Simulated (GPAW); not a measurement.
Two runs on WO3 (P4/nmm).

The database entry behind the starting cell lists a temperature of 1200 K, so it need not match the best structure at ambient conditions.

Symmetry: P4/nmm, No. 129, tetragonal system. The conventional cell has a = 5.303 Å, b = 5.303 Å, c = 3.935 Å, α = 90.00°, β = 90.00°, γ = 90.00°. Nearest to W lie 6 O at 1.73 to 2.21 Å. Nearest to O lie 2 W at 1.89 Å. O has 2 W at 1.73 to 2.21 Å nearest. Farther neighbours and most contacts between anions are not listed.

```
W O
1.0
     5.30310    0.00000    0.00000
     0.00000    5.30310    0.00000
     0.00000    0.00000    3.93480
W O
2 6
Direct
  0.50000 0.00000 0.93360
  0.00000 0.50000 0.06640
  0.25000 0.75000 0.00000
  0.75000 0.75000 0.00000
  0.75000 0.25000 0.00000
  0.25000 0.25000 0.00000
  0.50000 0.00000 0.49400
  0.00000 0.50000 0.50600
```

The cell and positions come from the Crystallography Open Database and are kept as given unless a step says otherwise. Spin-orbit coupling is left out unless a run names it.

The first (GPAW, G0W0 on LDA, PAW, 2×2×4 mesh, 173 bands, screening to 78 eV, Godby-Needs plasmon pole) moved the gap on the mesh from 0.48 eV to 1.82 eV.

Question: What gap does the second give (GPAW, G0W0 on LDA, PAW, 2×2×4 mesh, 173 bands, screening to 78 eV, full frequency, Hilbert transform)?

1.80 eV, that is −0.03 eV from the first. These two treatments agree here; that need not hold for other pole counts or grids.

These stock PAW sets were not made for GW; the filled d or f shell of W lies in the frozen core, which bears on start and correction.

In the G0W0 run levels were corrected at 2 k points alone, so a gap called «on the mesh» is the least over those, and an edge elsewhere would be missed.

Measured cost of this study's runs, whether or not they are used above (GPAW, LDA, WO3, 8 atoms, cutoff 600 eV), all on 4 MPI ranks of Arm Neoverse V2, shared host:

| run | k-mesh | bands | screening cutoff | frequencies | wall time |
| --- | --- | --- | --- | --- | --- |
| SCF | 4×4×6 | – | – | – | 35 s |
| states at fixed density | 2×2×4 | 382 | – | – | 2 min |
| G0W0 | 2×2×4 | 173 | 78 eV | plasmon pole | 51 s |
| G0W0 | 2×2×4 | 173 | 78 eV | full frequency | 90 s |

Each time is that of one step. Some steps read the files of earlier runs, which need not all be listed here.

[Paths, hosts, dates, memory and timing lines, banners, echoed tables and standing remarks are left out of the program output.]

[Logs are printed without paths, hosts, clocks, repeated set-up lines and the standing remarks that a program may print on its own settings, such as how far it seeks lower states.]

[Runs of the session that timed out or met a known fault of the program may be left out.]

[Hosts, paths, dates, database ids (printed as entryN), source tags and the programs' standing remarks are cut or masked in the printed files.]
